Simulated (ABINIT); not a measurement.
# WO3 (Pm-3m): bands and cutoff in G0W0 with ABINIT

Wanted: a converged G0W0 gap of WO3 (Pm-3m), or an estimate of the limit.

Method: LDA and many-body steps on it, plane waves, in ABINIT 10.8.3.

**1. Starting point**

It takes space group Pm-3m (No. 221, cubic). Conventional cell: a = 3.806 Å, b = 3.806 Å, c = 3.806 Å, α = 90.00°, β = 90.00°, γ = 90.00°. Nearest to W lie 6 O at 1.90 Å. Nearest to O lie 2 W at 1.90 Å. Farther neighbours and most contacts between anions are not listed.

The cell and positions are those that the Materials Project relaxed with its own functionals (PBE, PBE+U or r2SCAN), kept fixed. Spin-orbit coupling is left out unless a step names it.

**2. Empty states on the mesh, 4×4×4 mesh, 1025 bands**

This step: ABINIT 10.8.3; DFT, LDA, plane waves, norm-conserving pseudopotentials.

The sums over transitions need many empty states on a uniform mesh; this step solves for them.

run.abi

```
acell 3*1.0 Angstrom
rprim 
  3.806204750000 0.000000000000 0.000000000000
  0.000000000000 3.806204750000 0.000000000000
  0.000000000000 0.000000000000 3.806204750000
ntypat 2
znucl 74 8
natom 4
typat 1 2 2 2
xred 
  0.000000000000 0.000000000000 0.000000000000
  0.000000000000 0.000000000000 0.500000000000
  0.000000000000 0.500000000000 0.000000000000
  0.500000000000 0.000000000000 0.000000000000
pp_dirpath "pseudos"
pseudos "W.upf, O.upf"
ecut 36
ngkpt 4 4 4
nshiftk 1
shiftk 0 0 0
kptopt 1
chksymbreak 0
irdden 1
istwfk *1
nband 1025
prtvol 0
optdriver 6
gwr_task "HDIAGO"
paral_kgb 0
occopt 1
indata_prefix "in"
outdata_prefix "out"
tmpdata_prefix "tmp"
```

On the command line:

```
$ OMP_NUM_THREADS=1 mpirun -n 4 abinit run.abi > log
```

Output:

```text
.Version 10.8.3 of ABINIT. v10.8.2 released Aug 2026.

 Symmetries : space group Pm -3 m (#221); Bravais cP (primitive cubic)
[... echo of the input left out ...]
== DATASET  1 ==================================================================
-   mpi_nproc: 4, omp_nthreads: 1 (-1 if OMP is not activated)

--- !DatasetInfo
iteration_state: {dtset: 1, }
dimensions: {natom: 4, nkpt: 10, mband: 1025, nsppol: 1, nspinor: 1, nspden: 1, mpw: 3887, }
cutoff_energies: {ecut:  36.0, pawecutdg:  -1.0, }
[...]
Indirect band gap semiconductor
 Fundamental gap:     0.538 (eV)
   VBM:     3.469 (eV) at k: [ 5.0000E-01,  5.0000E-01,  5.0000E-01]
   CBM:     4.007 (eV) at k: [ 0.0000E+00,  0.0000E+00,  0.0000E+00]
 Direct gap:         1.602 (eV) at k: [ 0.0000E+00,  0.0000E+00,  0.0000E+00]

== END DATASET(S) ==============================================================
================================================================================

 -outvars: echo values of variables after computation  --------
           etotal      0.0000000000E+00
            nband        1025
             nkpt          10
          spgroup         221
 [... the other variables as echoed above ...]

 Calculation completed.
```

Elapsed: 2.8 min, on 4 MPI ranks of Arm Neoverse V1, shared host; peak memory 3.6 GiB; 11 min of CPU time.

Numbers from this step:

| Item | Value |
| --- | --- |
| gap | 0.5376 eV |
| k of the valence top | 0.5, 0.5, 0.5 |
| k of the conduction bottom | 0, 0, 0 |
| least direct gap | 1.602 eV |
| k points computed | 10 |
| lowest point of the top converged band, above the valence top | 386.3913 eV |

On this mesh the gap is 0.538 eV.

The density comes from a self-consistent run that is not shown.

**3. Screening, 4×4×4 mesh, 141 bands, screening to 125.2 eV**

The RPA dielectric matrix is built and inverted for each q.

This step: RPA screening on LDA, plane waves, norm-conserving pseudopotentials.

run.abi: that of step 2 with these lines changed.

```diff
@@ -22,10 +22,11 @@
 chksymbreak 0
-irdden 1
 istwfk *1
-nband 1025
-prtvol 0
-optdriver 6
-gwr_task "HDIAGO"
-paral_kgb 0
 occopt 1
+irdwfk 1
+optdriver 3
+nband 141
+ecuteps 4.6
+inclvkb 2
+awtr 1
+symchi 1
 indata_prefix "in"
```

Output:

```text
.Version 10.8.3 of ABINIT. v10.8.2 released Aug 2026.

 Symmetries : space group Pm -3 m (#221); Bravais cP (primitive cubic)
[... echo of the input left out ...]
== DATASET  1 ==================================================================
-   mpi_nproc: 4, omp_nthreads: 1 (-1 if OMP is not activated)

--- !DatasetInfo
iteration_state: {dtset: 1, }
dimensions: {natom: 4, nkpt: 10, mband: 141, nsppol: 1, nspinor: 1, nspden: 1, mpw: 3887, }
cutoff_energies: {ecut:  36.0, pawecutdg:  -1.0, }
electrons: {nelect:   3.20000000E+01, charge:   0.00000000E+00, occopt:   1.00000000E+00, tsmear:   1.00000000E-02, }

 SCREENING: Calculation of the susceptibility and dielectric matrices

 Based on a program developped by R.W. Godby, V. Olevano, G. Onida, and L. Reining.
 Incorporated in ABINIT by V. Olevano, G.-M. Rignanese, and M. Torrent.
.Using double precision arithmetic ; gwpc =  8

[... cell and pseudopotentials left out ...]
--------------------------------------------------------------------------------

 ==== K-mesh for the wavefunctions ====
 Number of points in the irreducible wedge :    10
[... list of points left out ...]
 Together with 48 symmetry operations and time-reversal symmetry
 yields    64 points in the full Brillouin Zone.

 ==== Q-mesh for the screening function ====
 Number of points in the irreducible wedge :    10
[... list of points left out ...]
 Together with 48 symmetry operations and time-reversal symmetry
 yields    64 points in the full Brillouin Zone.

 setmesh: FFT mesh size selected  =    27x   27x   27
          total number of points  =        19683

 vcoul_init : cutoff-mode = AUXILIARY_FUNCTION
 q-points for optical limit:   1
     1)      0.000010    0.000020    0.000030

- screening: taking advantage of time-reversal symmetry
- Maximum band index for partially occupied states nbvw = 16
- Remaining bands to be divided among processors   nbcw = 125
- Number of bands treated by each node ~31

 Number of electrons calculated from density =   32.0000; Expected =   32.0000
 average of density, n =  0.085996
 r_s =    1.4054
 omega_plasma =   28.2875 [eV]

 calculating chi0 at frequencies [eV] :
  1    0.000000E+00    0.000000E+00
  2    0.000000E+00    2.828747E+01

--------------------------------------------------------------------------------
  q-point number  1        q = ( 0.000000, 0.000000, 0.000000) [r.l.u.]
--------------------------------------------------------------------------------
[... chi0 elements left out ...]
 For q-point:  0.000010 0.000020 0.000030
  dielectric constant =  16.5457
  dielectric constant without local fields =  17.2710

  Average fulfillment of the sum rule on Im[epsilon] for q-point    1 :     76.74  [%]
[... wings left out ...]
  q-point number  2        q = ( 0.250000, 0.000000, 0.000000) [r.l.u.]
--------------------------------------------------------------------------------
[... chi0 elements left out ...]
  Average fulfillment of the sum rule on Im[epsilon] for q-point    2 :     87.60  [%]

 [... 8 further q-points ...]
```

The job ended after 68 s (4 MPI ranks; peak memory 1.1 GiB).

This step gave:

- ε∞ with local fields, on this mesh, along the program's q direction: 16.55
- the same without local fields: 17.27
- plasma frequency: 28.29 eV
- plane waves in the screening matrix: 179

Local fields lower ε∞ by 4 %. On a Γ-centred mesh this coarse the value itself is usually too large, while a short band sum pulls it down.

**4. 141 bands, 125.2 eV**

The self-energy is evaluated for the states that the input lists, and the levels follow from it, in one-shot runs by the linearised quasiparticle equation.

This step: G0W0 on LDA, plane waves, norm-conserving pseudopotentials.

run.abi: that of step 3 with these lines changed.

```diff
@@ -25,8 +25,21 @@
 irdwfk 1
-optdriver 3
+optdriver 4
 nband 141
+gwcalctyp 0
+ecutsigx 36
+symsigma 1
+nkptgw 4
+kptgw 
+  0.5000000000 0.5000000000 0.5000000000
+  0.0000000000 0.0000000000 0.0000000000
+  0.5000000000 0.0000000000 0.0000000000
+  0.5000000000 0.5000000000 0.0000000000
+bdgw 
+  14 19
+  14 19
+  15 19
+  14 18
 ecuteps 4.6
-inclvkb 2
-awtr 1
-symchi 1
+irdscr 1
+ppmodel 1
 indata_prefix "in"
```

Output:

```text
.Version 10.8.3 of ABINIT. v10.8.2 released Aug 2026.

 Symmetries : space group Pm -3 m (#221); Bravais cP (primitive cubic)
[... echo of the input left out ...]
== DATASET  1 ==================================================================
-   mpi_nproc: 4, omp_nthreads: 1 (-1 if OMP is not activated)

--- !DatasetInfo
iteration_state: {dtset: 1, }
dimensions: {natom: 4, nkpt: 10, mband: 141, nsppol: 1, nspinor: 1, nspden: 1, mpw: 3887, }
cutoff_energies: {ecut:  36.0, pawecutdg:  -1.0, }
electrons: {nelect:   3.20000000E+01, charge:   0.00000000E+00, occopt:   1.00000000E+00, tsmear:   1.00000000E-02, }

 SIGMA: Calculation of the GW corrections

 Based on a program developped by R.W. Godby, V. Olevano, G. Onida, and L. Reining.
 Incorporated in ABINIT by V. Olevano, G.-M. Rignanese, and M. Torrent.
.Using double precision arithmetic ; gwpc =  8

[... cell and pseudopotentials left out ...]
--------------------------------------------------------------------------------

 ==== K-mesh for the wavefunctions ====
 Number of points in the irreducible wedge :    10
[... list of points left out ...]
 Together with 48 symmetry operations and time-reversal symmetry
 yields    64 points in the full Brillouin Zone.

 ==== Q-mesh for screening function ====
 Number of points in the irreducible wedge :    10
[... list of points left out ...]
 Together with 48 symmetry operations and time-reversal symmetry
 yields    64 points in the full Brillouin Zone.

 vcoul_init : cutoff-mode = AUXILIARY_FUNCTION
 q-points for optical limit:   1
     1)      0.000010    0.000020    0.000030
 setmesh: FFT mesh size selected  =    40x   40x   40
          total number of points  =        64000

 Number of electrons calculated from density =   32.0000; Expected =   32.0000
 average of density, n =  0.085996
 r_s =    1.4054
 omega_plasma =   28.2875 [eV]

 === KS Band Gaps ===
  >>>> For spin  1
   Minimum direct gap =   1.6020 [eV], located at k-point      :   0.0000  0.0000  0.0000
   Fundamental gap    =   0.5376 [eV], Top of valence bands at :   0.5000  0.5000  0.5000
                                       Bottom of conduction at :   0.0000  0.0000  0.0000
 SIGMA fundamental parameters:
 PLASMON POLE MODEL  1
 number of plane-waves for SigmaX                 3887
 number of plane-waves for SigmaC and W            179
 number of plane-waves for wavefunctions          3887
 number of bands                                   141
 number of independent spin polarizations            1
 number of spinorial components                      1
 number of k-points in IBZ                          10
 number of q-points in IBZ                          10
 number of symmetry operations                      48
 number of k-points in BZ                           64
 number of q-points in BZ                           64
 number of frequencies for dSigma/dE                 9
 frequency step for dSigma/dE [eV]                0.25
 number of omega for Sigma on real axis              0
 max omega for Sigma on real axis  [eV]           0.00
 zcut for avoiding poles [eV]                     0.10

 EPSILON^-1 parameters (SCR file):
 dimension of the eps^-1 matrix on file            179
 dimension of the eps^-1 matrix used               179
 number of plane-waves for wavefunctions          3887
 number of bands                                   141
 number of q-points in IBZ                          10
 number of frequencies                               2
 number of real frequencies                          1
 number of imag frequencies                          1

 matrix elements of self-energy operator (all in [eV])

 Perturbative Calculation

--- !SelfEnergy_ee
iteration_state: {dtset: 1, }
kpoint     : [   0.500,    0.500,    0.500, ]
spin       : 1
KS_gap     :    5.462
QP_gap     :    6.586
Delta_QP_KS:    1.124
data: !SigmaeeData |
     Band     E0 <VxcDFT>   SigX SigC(E0)      Z dSigC/dE  Sig(E)    E-E0       E
       14   3.469 -20.303 -25.341   5.052   0.745  -0.342 -20.292   0.011   3.480
       15   3.469 -20.303 -25.341   5.052   0.745  -0.342 -20.292   0.011   3.480
       16   3.469 -20.303 -25.341   5.052   0.745  -0.342 -20.292   0.011   3.480
       17   8.931 -19.316 -12.406  -5.405   0.754  -0.326 -18.181   1.134  10.065
       18   8.931 -19.316 -12.406  -5.405   0.754  -0.326 -18.181   1.134  10.065
       19   8.931 -19.316 -12.406  -5.405   0.754  -0.326 -18.181   1.134  10.065

--- !SelfEnergy_ee
iteration_state: {dtset: 1, }
kpoint     : [   0.000,    0.000,    0.000, ]
spin       : 1
KS_gap     :    1.602
QP_gap     :    2.570
Delta_QP_KS:    0.968
data: !SigmaeeData |
     Band     E0 <VxcDFT>   SigX SigC(E0)      Z dSigC/dE  Sig(E)    E-E0       E
[...]
--- !SelfEnergy_ee
iteration_state: {dtset: 1, }
kpoint     : [   0.500,    0.000,    0.000, ]
spin       : 1
KS_gap     :    1.677
QP_gap     :    2.653
Delta_QP_KS:    0.976
data: !SigmaeeData |
     Band     E0 <VxcDFT>   SigX SigC(E0)      Z dSigC/dE  Sig(E)    E-E0       E
[...]
--- !SelfEnergy_ee
iteration_state: {dtset: 1, }
kpoint     : [   0.500,    0.500,    0.000, ]
spin       : 1
KS_gap     :    4.095
QP_gap     :    5.163
Delta_QP_KS:    1.068
data: !SigmaeeData |
     Band     E0 <VxcDFT>   SigX SigC(E0)      Z dSigC/dE  Sig(E)    E-E0       E
[...]
16   3.457 -20.279 -25.320   5.053   0.745  -0.342 -20.270   0.009   3.466
       17   7.552 -19.398 -13.708  -4.284   0.766  -0.305 -18.321   1.078   8.630
       18   7.552 -19.398 -13.708  -4.284   0.766  -0.305 -18.321   1.078   8.630

== END DATASET(S) ==============================================================
================================================================================

 -outvars: echo values of variables after computation  --------
           etotal      0.0000000000E+00
            nband         141
             nkpt          10
          spgroup         221
 [... the other variables as echoed above ...]

 Calculation completed.
```

It took 23 s on 4 MPI ranks; peak memory 0.96 GiB.

This step gave:

| Item | Value |
| --- | --- |
| G0W0 gap on the mesh | 1.427 eV |
| starting gap on the mesh | 0.5376 eV |
| k of the valence top | 0.5, 0.5, 0.5 |
| k of the conduction bottom | 0, 0, 0 |
| Z at the valence top | 0.745 |
| Z at the conduction bottom | 0.804 |
| least direct G0W0 gap on the computed points | 2.57 eV |

The gap on the mesh goes from 0.54 eV to 1.43 eV, a correction of +0.89 eV.

**5. Screening, 4×4×4 mesh, 214 bands, screening to 170.3 eV**

This step: RPA screening on LDA, plane waves, norm-conserving pseudopotentials.

run.abi: that of step 4 with these lines changed.

```diff
@@ -25,21 +25,8 @@
 irdwfk 1
-optdriver 4
-nband 141
-gwcalctyp 0
-ecutsigx 36
-symsigma 1
-nkptgw 4
-kptgw 
-  0.5000000000 0.5000000000 0.5000000000
-  0.0000000000 0.0000000000 0.0000000000
-  0.5000000000 0.0000000000 0.0000000000
-  0.5000000000 0.5000000000 0.0000000000
-bdgw 
-  14 19
-  14 19
-  15 19
-  14 18
-ecuteps 4.6
-irdscr 1
-ppmodel 1
+optdriver 3
+nband 214
+ecuteps 6.26
+inclvkb 2
+awtr 1
+symchi 1
 indata_prefix "in"
```

Output:

```text
.Version 10.8.3 of ABINIT. v10.8.2 released Aug 2026.

 Symmetries : space group Pm -3 m (#221); Bravais cP (primitive cubic)
[... echo of the input left out ...]
== DATASET  1 ==================================================================
-   mpi_nproc: 4, omp_nthreads: 1 (-1 if OMP is not activated)

--- !DatasetInfo
iteration_state: {dtset: 1, }
dimensions: {natom: 4, nkpt: 10, mband: 214, nsppol: 1, nspinor: 1, nspden: 1, mpw: 3887, }
cutoff_energies: {ecut:  36.0, pawecutdg:  -1.0, }
electrons: {nelect:   3.20000000E+01, charge:   0.00000000E+00, occopt:   1.00000000E+00, tsmear:   1.00000000E-02, }

 SCREENING: Calculation of the susceptibility and dielectric matrices

 Based on a program developped by R.W. Godby, V. Olevano, G. Onida, and L. Reining.
 Incorporated in ABINIT by V. Olevano, G.-M. Rignanese, and M. Torrent.
.Using double precision arithmetic ; gwpc =  8

[... cell and pseudopotentials left out ...]
--------------------------------------------------------------------------------

 ==== K-mesh for the wavefunctions ====
 Number of points in the irreducible wedge :    10
[... list of points left out ...]
 Together with 48 symmetry operations and time-reversal symmetry
 yields    64 points in the full Brillouin Zone.

 ==== Q-mesh for the screening function ====
 Number of points in the irreducible wedge :    10
[... list of points left out ...]
 Together with 48 symmetry operations and time-reversal symmetry
 yields    64 points in the full Brillouin Zone.

 setmesh: FFT mesh size selected  =    27x   27x   27
          total number of points  =        19683

 vcoul_init : cutoff-mode = AUXILIARY_FUNCTION
 q-points for optical limit:   1
     1)      0.000010    0.000020    0.000030

- screening: taking advantage of time-reversal symmetry
- Maximum band index for partially occupied states nbvw = 16
- Remaining bands to be divided among processors   nbcw = 198
- Number of bands treated by each node ~49

 Number of electrons calculated from density =   32.0000; Expected =   32.0000
 average of density, n =  0.085996
 r_s =    1.4054
 omega_plasma =   28.2875 [eV]

 calculating chi0 at frequencies [eV] :
  1    0.000000E+00    0.000000E+00
  2    0.000000E+00    2.828747E+01

--------------------------------------------------------------------------------
  q-point number  1        q = ( 0.000000, 0.000000, 0.000000) [r.l.u.]
--------------------------------------------------------------------------------
[... chi0 elements left out ...]
 For q-point:  0.000010 0.000020 0.000030
  dielectric constant =  16.5407
  dielectric constant without local fields =  17.2732

  Average fulfillment of the sum rule on Im[epsilon] for q-point    1 :     85.33  [%]
[... wings left out ...]
  q-point number  2        q = ( 0.250000, 0.000000, 0.000000) [r.l.u.]
--------------------------------------------------------------------------------
[... chi0 elements left out ...]
  Average fulfillment of the sum rule on Im[epsilon] for q-point    2 :     92.90  [%]

 [... 8 further q-points ...]
```

Wall time 2.1 min (4 MPI ranks); peak memory 1.4 GiB.

Numbers from this step:

```yaml
eps_infinity_with_local_fields_on_this_mesh_along_the_program_s_q_direction: 16.54
the_same_without_local_fields: 17.27
plasma_frequency: 28.29 eV
plane_waves_in_the_screening_matrix: 257
```

(Continued in part 2 of 2.)

[Paths, hosts, dates, memory and timing lines, banners, echoed tables and standing remarks are left out of the program output.]

[Logs are printed without paths, hosts, clocks, repeated set-up lines and the standing remarks that a program may print on its own settings, such as how far it seeks lower states.]

[Runs of the session that timed out or met a known fault of the program may be left out.]

[Hosts, paths, dates, database ids (printed as entryN), source tags and the programs' standing remarks are cut or masked in the printed files.]

[G0W0 gaps are taken among the corrected bands and points alone; a level outside them can change the order at an edge.]

[Where the unnamed code stands beside ABINIT at settings called matched, ABINIT's density can come from a denser mesh and the files from another edition; pairs whose starting gaps differed by over 0.03 eV were left out, so agreement reads better than it is.]
